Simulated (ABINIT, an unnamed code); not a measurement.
# Quasiparticle gap of BaS (Fm-3m) in ABINIT, part 3 of 3

How does a plane-wave GW calculation on BaS (Fm-3m) run from the first input to the gap?

ABINIT 10.8.3.22 (patched build); LDA and many-body steps on it, plane waves. Known limits of the many-body steps: not at the basis limit; no spin-orbit coupling.

So far. Step 4 (Empty states on the mesh, 4×4×4 mesh, 43 bands): On this mesh the gap is 1.948 eV. Step 5 (Screening, 4×4×4 mesh, 39 bands, screening to 98 eV): Local fields lower ε∞ by 15 %.

**6. Self-energy, 4×4×4 mesh, 39 bands, screening to 98 eV**

The self-energy is evaluated for the states that the input lists, and the levels follow from it, in one-shot runs by the linearised quasiparticle equation.

This step: G0W0 on LDA, plane waves, norm-conserving pseudopotentials.

Contents of run.abi:

```
acell 3*1.0 Angstrom
rprim 
  0.000000000000 3.193750000000 3.193750000000
  3.193750000000 0.000000000000 3.193750000000
  3.193750000000 3.193750000000 0.000000000000
ntypat 2
znucl 56 16
natom 2
typat 1 2
xred 
  0.000000000000 0.000000000000 0.000000000000
  0.500000000000 0.500000000000 0.500000000000
pp_dirpath "pseudos"
pseudos "Ba.upf, S.upf"
ecut 21
ngkpt 4 4 4
nshiftk 1
shiftk 0 0 0
kptopt 1
chksymbreak 0
istwfk *1
occopt 1
irdwfk 1
optdriver 4
nband 39
gwcalctyp 0
ecutsigx 21
symsigma 1
nkptgw 2
kptgw 
  0.0000000000 0.0000000000 0.0000000000
  0.5000000000 0.5000000000 0.0000000000
bdgw 
  6 12
  7 10
ecuteps 3.6
irdscr 1
ppmodel 1
indata_prefix "in"
outdata_prefix "out"
tmpdata_prefix "tmp"
```

Command:

```sh
> abinit run.abi > log
```

Numbers of over 12 decimals in the logs are rounded to 6 here.

Output:

```text
.Version 10.8.3.22 of ABINIT. v10.8.2 released Aug 2026.

 Symmetries : space group Fm -3 m (#225); Bravais cF (face-center cubic)
[... echo of the input left out ...]
== DATASET  1 ==================================================================
-   mpi_nproc: 1, omp_nthreads: -1 (-1 if OMP is not activated)

--- !DatasetInfo
iteration_state: {dtset: 1, }
dimensions: {natom: 2, nkpt: 8, mband: 39, nsppol: 1, nspinor: 1, nspden: 1, mpw: 2085, }
cutoff_energies: {ecut:  21.0, pawecutdg:  -1.0, }
electrons: {nelect:   1.60000000E+01, charge:   0.00000000E+00, occopt:   1.00000000E+00, tsmear:   1.00000000E-02, }

 SIGMA: Calculation of the GW corrections

 Based on a program developped by R.W. Godby, V. Olevano, G. Onida, and L. Reining.
 Incorporated in ABINIT by V. Olevano, G.-M. Rignanese, and M. Torrent.
.Using double precision arithmetic ; gwpc =  8

[... cell and pseudopotentials left out ...]
--------------------------------------------------------------------------------

 ==== K-mesh for the wavefunctions ====
 Number of points in the irreducible wedge :     8
[... list of points left out ...]
 Together with 48 symmetry operations and time-reversal symmetry
 yields    64 points in the full Brillouin Zone.

 ==== Q-mesh for screening function ====
 Number of points in the irreducible wedge :     8
[... list of points left out ...]
 Together with 48 symmetry operations and time-reversal symmetry
 yields    64 points in the full Brillouin Zone.

 vcoul_init : cutoff-mode = AUXILIARY_FUNCTION
 q-points for optical limit:   1
     1)      0.000010    0.000020    0.000030
 setmesh: FFT mesh size selected  =    36x   36x   36
          total number of points  =        46656

 Number of electrons calculated from density =   16.0000; Expected =   16.0000
 average of density, n =  0.036391
 r_s =    1.8720
 omega_plasma =   18.4014 [eV]

 === KS Band Gaps ===
  >>>> For spin  1
   Minimum direct gap =   2.0788 [eV], located at k-point      :   0.5000  0.5000  0.0000
   Fundamental gap    =   1.9480 [eV], Top of valence bands at :   0.0000  0.0000  0.0000
                                       Bottom of conduction at :   0.5000  0.5000  0.0000
 SIGMA fundamental parameters:
 PLASMON POLE MODEL  1
 number of plane-waves for SigmaX                 2085
 number of plane-waves for SigmaC and W            137
 number of plane-waves for wavefunctions          2085
 number of bands                                    39
 number of independent spin polarizations            1
 number of spinorial components                      1
 number of k-points in IBZ                           8
 number of q-points in IBZ                           8
 number of symmetry operations                      48
 number of k-points in BZ                           64
 number of q-points in BZ                           64
 number of frequencies for dSigma/dE                 9
 frequency step for dSigma/dE [eV]                0.25
 number of omega for Sigma on real axis              0
 max omega for Sigma on real axis  [eV]           0.00
 zcut for avoiding poles [eV]                     0.10

 EPSILON^-1 parameters (SCR file):
 dimension of the eps^-1 matrix on file            137
 dimension of the eps^-1 matrix used               137
 number of plane-waves for wavefunctions          2085
 number of bands                                    39
 number of q-points in IBZ                           8
 number of frequencies                               2
 number of real frequencies                          1
 number of imag frequencies                          1

 matrix elements of self-energy operator (all in [eV])

 Perturbative Calculation

--- !SelfEnergy_ee
iteration_state: {dtset: 1, }
kpoint     : [   0.000,    0.000,    0.000, ]
spin       : 1
KS_gap     :    3.322
QP_gap     :    4.700
Delta_QP_KS:    1.378
data: !SigmaeeData |
     Band     E0 <VxcDFT>   SigX SigC(E0)      Z dSigC/dE  Sig(E)    E-E0       E
        6   3.496 -12.514 -15.654   2.492   0.772  -0.296 -13.014  -0.500   2.997
        7   3.496 -12.514 -15.654   2.492   0.772  -0.296 -13.014  -0.500   2.997
        8   3.496 -12.514 -15.654   2.492   0.772  -0.296 -13.014  -0.500   2.997
        9   6.819  -8.443  -4.101  -3.274   0.822  -0.216  -7.564   0.878   7.697
       10   7.243  -9.197  -4.489  -3.296   0.824  -0.214  -8.034   1.163   8.406
       11   7.243  -9.197  -4.489  -3.296   0.824  -0.214  -8.034   1.163   8.406
       12   7.243  -9.197  -4.489  -3.296   0.824  -0.214  -8.034   1.163   8.406

--- !SelfEnergy_ee
iteration_state: {dtset: 1, }
kpoint     : [   0.500,    0.500,    0.000, ]
spin       : 1
KS_gap     :    2.079
QP_gap     :    3.513
Delta_QP_KS:    1.434
data: !SigmaeeData |
     Band     E0 <VxcDFT>   SigX SigC(E0)      Z dSigC/dE  Sig(E)    E-E0       E
        7   3.366 -12.450 -15.646   2.526   0.772  -0.295 -12.967  -0.517   2.848
        8   3.366 -12.450 -15.646   2.526   0.772  -0.295 -12.967  -0.517   2.848
        9   5.444  -8.311  -4.177  -3.024   0.826  -0.211  -7.394   0.917   6.361
       10   9.358 -10.044  -4.958  -3.520   0.815  -0.227  -8.767   1.277  10.635

== END DATASET(S) ==============================================================
================================================================================

 -outvars: echo values of variables after computation  --------
           etotal      0.0000000000E+00
            nband          39
             nkpt           8
          spgroup         225
 [... the other variables as echoed above ...]

 Calculation completed.
```

Numbers from this step:

- G0W0 gap on the points computed: 3.364 eV
- starting gap on the mesh: 1.948 eV
- k of the valence top: 0, 0, 0
- k of the conduction bottom: 0.5, 0.5, 0
- Z at the valence top: 0.772
- Z at the conduction bottom: 0.826
- least direct G0W0 gap on the computed points: 3.513 eV

The gap on the mesh goes from 1.95 eV to 3.36 eV, a correction of +1.42 eV.

Limits: finite bands, cutoff and mesh; no spin-orbit coupling. v1 is the top filled band, c1 the lowest empty one. Levels before and after the correction, in eV, zero at the valence-band top of each column:

```tsv
	conduction bottom	valence top
Kohn-Sham	1.95	0.00
G0W0	3.36	0.00
```

```tsv
	level	energy (eV)
Kohn-Sham	Γ v3-v1	0.000
Kohn-Sham	Γ c1	3.322
Kohn-Sham	Γ c2-c4	3.747
Kohn-Sham	(0.5 0.5 0) v2-v1	-0.131
Kohn-Sham	(0.5 0.5 0) c1	1.948
Kohn-Sham	(0.5 0.5 0) c2	5.861
G0W0	Γ v3-v1	0.000
G0W0	Γ c1	4.700
G0W0	Γ c2-c4	5.409
G0W0	(0.5 0.5 0) v2-v1	-0.149
G0W0	(0.5 0.5 0) c1	3.364
G0W0	(0.5 0.5 0) c2	7.638
```

**8. Results**

```json
{
  "LDA gap": "1.95 eV, indirect",
  "G0W0 gap on the mesh": "3.36 eV",
  "GW settings": "4×4×4 mesh, 39 bands, screening to 98 eV, Godby-Needs plasmon pole",
  "known limits": "not at the basis limit; no spin-orbit coupling"
}
```

G0W0 moves the gap on the mesh from 1.95 eV to 3.36 eV (+1.42 eV), with Z of 0.77 and 0.83 at the edges. Local fields lower the RPA ε∞ on this mesh from 6.00 to 5.10. Only 2 of the mesh's irreducible points were corrected, so a valley elsewhere could overtake. The dearest step here is «bands along the symmetry lines». Bands and cutoff are finite, so the gap is not at the basis limit. The miss can reach some tenths of an eV and take either sign; the mesh is an error of its own. In the G0W0 run levels were corrected at 2 k points alone, so a gap called «on the mesh» is the least over those, and an edge elsewhere would be missed. The many-body steps are scalar-relativistic: spin-orbit coupling is not in them.

[Paths, hosts, dates, memory and timing lines, banners, echoed tables and standing remarks are left out of the program output.]

[Logs are printed without paths, hosts, clocks, repeated set-up lines and the standing remarks that a program may print on its own settings, such as how far it seeks lower states.]

[Runs of the session that timed out or met a known fault of the program may be left out.]

[Hosts, paths, dates, database ids (printed as entryN), source tags and the programs' standing remarks are cut or masked in the printed files.]

[G0W0 gaps are taken among the corrected bands and points alone; a level outside them can change the order at an edge.]

[Where the unnamed code stands beside ABINIT at settings called matched, ABINIT's density can come from a denser mesh and the files from another edition; pairs whose starting gaps differed by over 0.03 eV were left out, so agreement reads better than it is.]
